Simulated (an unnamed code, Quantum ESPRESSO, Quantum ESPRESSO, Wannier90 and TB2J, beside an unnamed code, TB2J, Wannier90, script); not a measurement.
# TB2J couplings of NaVS2 against the force theorem without a model

How far can couplings from a Wannier model of NaVS2 be trusted?

Method: PBE, plane waves, collinear spins, in Quantum ESPRESSO, Wannier90 and TB2J, beside the unnamed code.

This account leaves out most program logs.

In doubt: couplings from runs with rigid moments are approximate, which bears on exchange couplings and what follows from them.

## Step 1: Starting point

The structure is trigonal, space group R-3m (No. 166). The conventional cell has a = 3.599 Å, b = 3.599 Å, c = 19.383 Å, α = 90.00°, β = 90.00°, γ = 120.00°. Nearest to Na lie 6 S at 2.81 Å. Nearest to V lie 6 S at 2.47 Å. Nearest to S lie 3 V at 2.47 Å and 3 Na at 2.81 Å. Farther neighbours and most contacts between anions are not listed.

Structure file:

```cif
data_structure
_symmetry_space_group_name_H-M 'P 1'
_symmetry_Int_Tables_number 1
_cell_length_a 6.7869
_cell_length_b 6.7869
_cell_length_c 6.7869
_cell_angle_alpha 30.747
_cell_angle_beta 30.747
_cell_angle_gamma 30.747
_cell_volume 72.46
loop_
_atom_site_label
_atom_site_type_symbol
_atom_site_fract_x
_atom_site_fract_y
_atom_site_fract_z
_atom_site_occupancy
Na1 Na 0.50000 0.50000 0.50000 1
V2 V 0.00000 0.00000 0.00000 1
S3 S 0.26438 0.26438 0.26438 1
S4 S 0.73562 0.73562 0.73562 1
```

The cell is taken from the Materials Project. The cell comes from a database of computed structures and need not be a phase that has been made.

## Step 2: Collinear state

Isotropic couplings come from the two spin channels of a collinear state, so this run has no spin–orbit coupling. It also sets the energy scale for the windows.

Starting order: parallel moments.

Input file scf.in:

```
&control
  calculation = 'scf', prefix = 'w', outdir = './tmp', pseudo_dir = './pseudo'
/
&system
  ibrav = 0, nat = 4, ntyp = 3
  ecutwfc = 75
  occupations = 'smearing', smearing = 'fd', degauss = 0.003675
  nbnd = 25
  nspin = 2
  starting_magnetization(2) = 0.231
/
&electrons
  conv_thr = 1e-09, mixing_beta = 0.4, mixing_mode = 'plain', electron_maxstep = 100
/
CELL_PARAMETERS angstrom
 1.79930101 1.03882692 6.46105470
 -1.79930101 1.03882692 6.46105470
 0.00000000 -2.07765385 6.46105470
ATOMIC_SPECIES
 Na 1.0 Na.upf
 V 1.0 V.upf
 S 1.0 S.upf
ATOMIC_POSITIONS crystal
 Na 0.50000000 0.50000000 0.50000000
 V 0.00000000 0.00000000 0.00000000
 S 0.26437887 0.26437887 0.26437887
 S 0.73562113 0.73562113 0.73562113
K_POINTS automatic
 7 7 7 0 0 0
```

Started as:

```
$ OMP_NUM_THREADS=1 mpirun -n 2 pw.x -nk 2 -in scf.in > scf.out
```

Read from the output:

```
Fermi energy           : 7.870 eV
magnetization          : 2 μB
absolute magnetization : 2.29 μB
```

Spin moment in the sphere by atom:

```
atom  spin moment in the sphere (μB)
 Na1                            0.00
  V2                            1.77
  S3                           -0.05
  S4                           -0.05
```

The run ends ferromagnetic, in the typed pattern.

## Step 3: Non-self-consistent run

This interface needs every point of a uniform mesh, without symmetry, and many empty states for the outer window.

Input file nscf.in:

```
&control
  calculation = 'nscf', prefix = 'w', outdir = './tmp', pseudo_dir = './pseudo', verbosity = 'low'
/
&system
  ibrav = 0, nat = 4, ntyp = 3
  ecutwfc = 75
  occupations = 'smearing', smearing = 'fd', degauss = 0.003675
  nbnd = 31
  nspin = 2
  starting_magnetization(2) = 0.231
  nosym = .true., noinv = .true.
/
&electrons
  conv_thr = 1e-09, mixing_beta = 0.4, mixing_mode = 'plain', electron_maxstep = 100, diago_full_acc = .true.
/
CELL_PARAMETERS angstrom
 1.79930101 1.03882692 6.46105470
 -1.79930101 1.03882692 6.46105470
 0.00000000 -2.07765385 6.46105470
ATOMIC_SPECIES
 Na 1.0 Na.upf
 V 1.0 V.upf
 S 1.0 S.upf
ATOMIC_POSITIONS crystal
 Na 0.50000000 0.50000000 0.50000000
 V 0.00000000 0.00000000 0.00000000
 S 0.26437887 0.26437887 0.26437887
 S 0.73562113 0.73562113 0.73562113
K_POINTS crystal
125
 0.0000000000 0.0000000000 0.0000000000 0.00800000
 0.0000000000 0.0000000000 0.2000000000 0.00800000
 0.0000000000 0.0000000000 0.4000000000 0.00800000
 ... (the rest of the uniform mesh)
```

Started as:

```
$ OMP_NUM_THREADS=1 mpirun -n 2 pw.x -nk 2 -in nscf.in > nscf.out
```

## Step 4: The interface to Wannier90, spin up

Overlaps and projections are written for Wannier90; the same call with spin_component = 'down' serves the other channel.

Input file pw2wan.in:

```
&inputpp
  outdir = './tmp', prefix = 'w', seedname = 'w_up'
  write_mmn = .true., write_amn = .true., spin_component = 'up'
/
```

Started as:

```
$ OMP_NUM_THREADS=1 mpirun -n 2 pw2wannier90.x -in pw2wan.in > pw2wannier90_up.out
```

## Step 5: Subspace and localisation, spin up

Wannier90 first disentangles the subspace, then fixes the gauge.

Input file w_up.win:

```
num_wann = 14
num_bands = 23
exclude_bands = 1-8
dis_win_max = 18.52
dis_froz_max = 10.87
dis_num_iter = 200
dis_conv_tol = 1e-7
dis_mix_ratio = 0.8
num_iter = 100
conv_tol = 1e-6
conv_window = 4
num_print_cycles = 50
guiding_centres = true
write_hr = true
write_xyz = true
begin projections
f=0.000000,0.000000,0.000000:s;d
f=0.264379,0.264379,0.264379:s;p
f=0.735621,0.735621,0.735621:s;p
end projections
begin unit_cell_cart
ang
 1.79930101 1.03882692 6.46105470
 -1.79930101 1.03882692 6.46105470
 0.00000000 -2.07765385 6.46105470
end unit_cell_cart
begin atoms_frac
Na 0.50000000 0.50000000 0.50000000
V 0.00000000 0.00000000 0.00000000
S 0.26437887 0.26437887 0.26437887
S 0.73562113 0.73562113 0.73562113
end atoms_frac
mp_grid = 5 5 5
begin kpoints
 0.0000000000 0.0000000000 0.0000000000
 0.0000000000 0.0000000000 0.2000000000
 0.0000000000 0.0000000000 0.4000000000
 ... (the rest of the uniform mesh)
end kpoints
```

Started as:

```
$ OMP_NUM_THREADS=1 mpirun -n 2 wannier90.x w_up > wannier90_up.out
```

This step gave:

- gauge-invariant spread: 17.78 Å²
- diagonal spread: 0.01188 Å²
- off-diagonal spread: 3.130 Å²
- total spread: 20.92 Å²

Interpolated by postw90 (geninterp) along a path through the zone, the model misses the run's bands near the Fermi energy by 7.2 meV r.m.s. (38 meV at most).

## Step 6: Wannier90, spin down

w_dn.win is the same file as w_up.win; the overlaps are those of the other spin channel.

Started as:

```
$ OMP_NUM_THREADS=1 mpirun -n 2 wannier90.x w_dn > wannier90_dn.out
```

Numbers from this step:

```yaml
gauge_invariant_spread: 19.38 Å²
diagonal_spread: 0.01312 Å²
off_diagonal_spread: 3.457 Å²
total_spread: 22.85 Å²
```

Interpolated by postw90 (geninterp) along a path through the zone, the model misses the run's bands near the Fermi energy by 8 meV r.m.s. (48 meV at most).

## Step 7: Couplings by TB2J, mesh 7×7×7

TB2J builds Green's functions from the two spin models and rotates the on-site exchange splitting of each magnetic atom.

Started as:

```
$ OMP_NUM_THREADS=1 wann2J.py --posfile POSCAR --efermi 7.8696 --kmesh 7 7 7 --elements V --prefix_up w_up --prefix_down w_dn --emin -15.0 --nz 60 --rcut 8 --np 1 --output_path TB2J_results > tb2j.out
```

exchange.out, its first lines:

```text
==========================================================================================
Information:
Exchange parameters generated by TB2J 0.9.22
 Input from collinear Wannier90 data.
 Tight binding data from ./.
 Prefix of wannier function files:w_up and w_dn.
Warning: Please check if the noise level of Wannier function Hamiltonian to make sure it is much smaller than the exchange values.

Wannier90 WS interpolation: global ndegen Wigner-Seitz weights (scheme 1).

==========================================================================================
Cell (Angstrom):
1.79930101  1.03882692  6.46105470
-1.79930101  1.03882692  6.46105470
0.00000000  -2.07765385  6.46105470

==========================================================================================
Atoms:
(Note: charge and magmoms only count the wannier functions.)
Atom number        x             y             z       w_charge  w_magmom
Na1             0.00000000    0.00000000    9.69158205    0.0000    0.0000
V1              0.00000000    0.00000000    0.00000000    4.0154    2.1221
S1              0.00000000    0.00000000    5.12449902    6.9896   -0.0647
S2             -0.00000000   -0.00000000   14.25866507    6.9890   -0.0635
Total                                                    17.9939    1.9939

==========================================================================================
Orbitals used in decomposition:
The name of the orbitals for the decomposition:
V1 : ['orb_1', 'orb_2', 'orb_3', 'orb_4', 'orb_5', 'orb_6']

==========================================================================================
Exchange:
    i      j          R        J_iso(meV)          vector          distance(A)
----------------------------------------------------------------------------------------
   V1    V1    ( -1,   0,   1)  5.3386   (-1.799, -3.116,  0.000)  3.599
J_iso:  5.3386
Combined J tensor (meV) [J = Jiso*I + DMI_antisymmetric + Jani_symmetric]:
[[5.339 0.    0.   ]
 [0.    5.339 0.   ]
 [0.    0.    5.339]]
----------------------------------------------------------------------------------------
   V1    V1    (  0,  -1,   1)  5.3386   ( 1.799, -3.116,  0.000)  3.599
J_iso:  5.3386
Combined J tensor (meV) [J = Jiso*I + DMI_antisymmetric + Jani_symmetric]:
[[5.339 0.    0.   ]
 [0.    5.339 0.   ]
 [0.    0.    5.339]]
----------------------------------------------------------------------------------------
   V1    V1    (  0,   1,  -1)  5.3386   (-1.799,  3.116,  0.000)  3.599
J_iso:  5.3386
Combined J tensor (meV) [J = Jiso*I + DMI_antisymmetric + Jani_symmetric]:
[[5.339 0.    0.   ]
 [0.    5.339 0.   ]
 [0.    0.    5.339]]
----------------------------------------------------------------------------------------
   V1    V1    (  1,   0,  -1)  5.3386   ( 1.799,  3.116,  0.000)  3.599
J_iso:  5.3386
Combined J tensor (meV) [J = Jiso*I + DMI_antisymmetric + Jani_symmetric]:
[[5.339 0.    0.   ]
```

## Step 8: The force theorem without a model

The same theorem can be summed over the plane-wave states with the whole exchange field, which needs no model and serves as the reference.

Input file input.yaml:

```yaml
crystal:
  lattice:
    - [1.7993010104, 1.0388269227, 6.4610546979]
    - [-1.7993010104, 1.0388269227, 6.4610546979]
    - [0.0, -2.0776538454, 6.4610546979]
  atoms:
    - { symbol: Na, position: [0.5, 0.5, 0.5] }
    - { symbol: V, position: [0.0, 0.0, 0.0], spin: 2.0 }
    - { symbol: S, position: [0.26437887, 0.26437887, 0.26437887] }
    - { symbol: S, position: [0.73562113, 0.73562113, 0.73562113] }
magnetization:
  spin_polarized: true
kpoints:
  mp_grid: { grid: [7, 7, 7] }
scf:
  occupations: { method: fermi_dirac, width: 0.1 }
  max_iter: 120
hamiltonian:
  xc: pbe
output:
  eigenstates:
    nscf_kmesh: { grid: [8, 8, 8] }
    top_band: c51
    exchange_couplings: { magnetic: [{ species: V }], moments: rigid }
```

Started as:

```
$ dft run input.yaml --threads 2 --pin off --max-ram 5120MiB --backend cpu --events-out ev --progress --plain --runs-dir out
```

Run time: 38 s. Hardware: 2 threads; peak memory 0.67 GiB; 75 s of CPU time.

Both sets by shell (meV; means, or a range where the pairs of a shell differ clearly):

```
pair  distance (Å)  pairs          TB2J  without a model
 V-V         3.599      6          5.27             1.80
 V-V         6.233      6         0.384            0.457
 V-V         6.787      6         0.237            0.178
 V-V         7.197      6  1.37 to 1.49            0.442
```

## Step 9: Summary of results

* J of V-V at 3.599 Å, TB2J (E = −Σ J e·e, ordered pairs): 5.27 meV
* J of V-V at 3.599 Å, without a model: 1.80 meV
* r.m.s. difference over the listed pairs: 189 % of the reference

For the strongest shell of the reference, V-V at 3.599 Å, TB2J gives 5.27 meV and the sum without a model 1.80 meV; over all listed pairs the two differ by 189 % of the reference (r.m.s.). The TB2J set is so far off that it can't be used. TB2J takes the on-site part of the exchange splitting and leaves out spin-dependent hoppings, so its couplings hang on the Wannier functions; known faults of TB2J with misplaced Wannier centres can add to a miss. The reference is free of that choice, but its convergence in the mesh wasn't tested. Potentials (norm-conserving and PAW), meshes and smearings (0.05 and 0.1 eV) differ too, and the largest site moments are 1.77 and 1.74 μB. Both rotate rigid moments at a frozen potential, which can miss size and sign. The typed state was kept; it was not shown to be the lowest, and a real sample may order otherwise.

[Logs and program files are shortened in this print: banners, set-up blocks, solver, clock and traceback lines can be left out without a mark of their own.]

[Logs are printed without paths, hosts, clocks, repeated set-up lines and the standing remarks that a program may print on its own settings, such as how far it seeks lower states.]

[Hosts, paths, dates, database ids (printed as entryN), source tags and the programs' standing remarks are cut or masked in the printed files.]

[Where a cell is said to come from a database of computed structures, the database is the Materials Project.]

[Lattice constants of own cells that a recipe calls measured were typed without a cited source.]

[This study's Quantum ESPRESSO runs used version 7.5.]
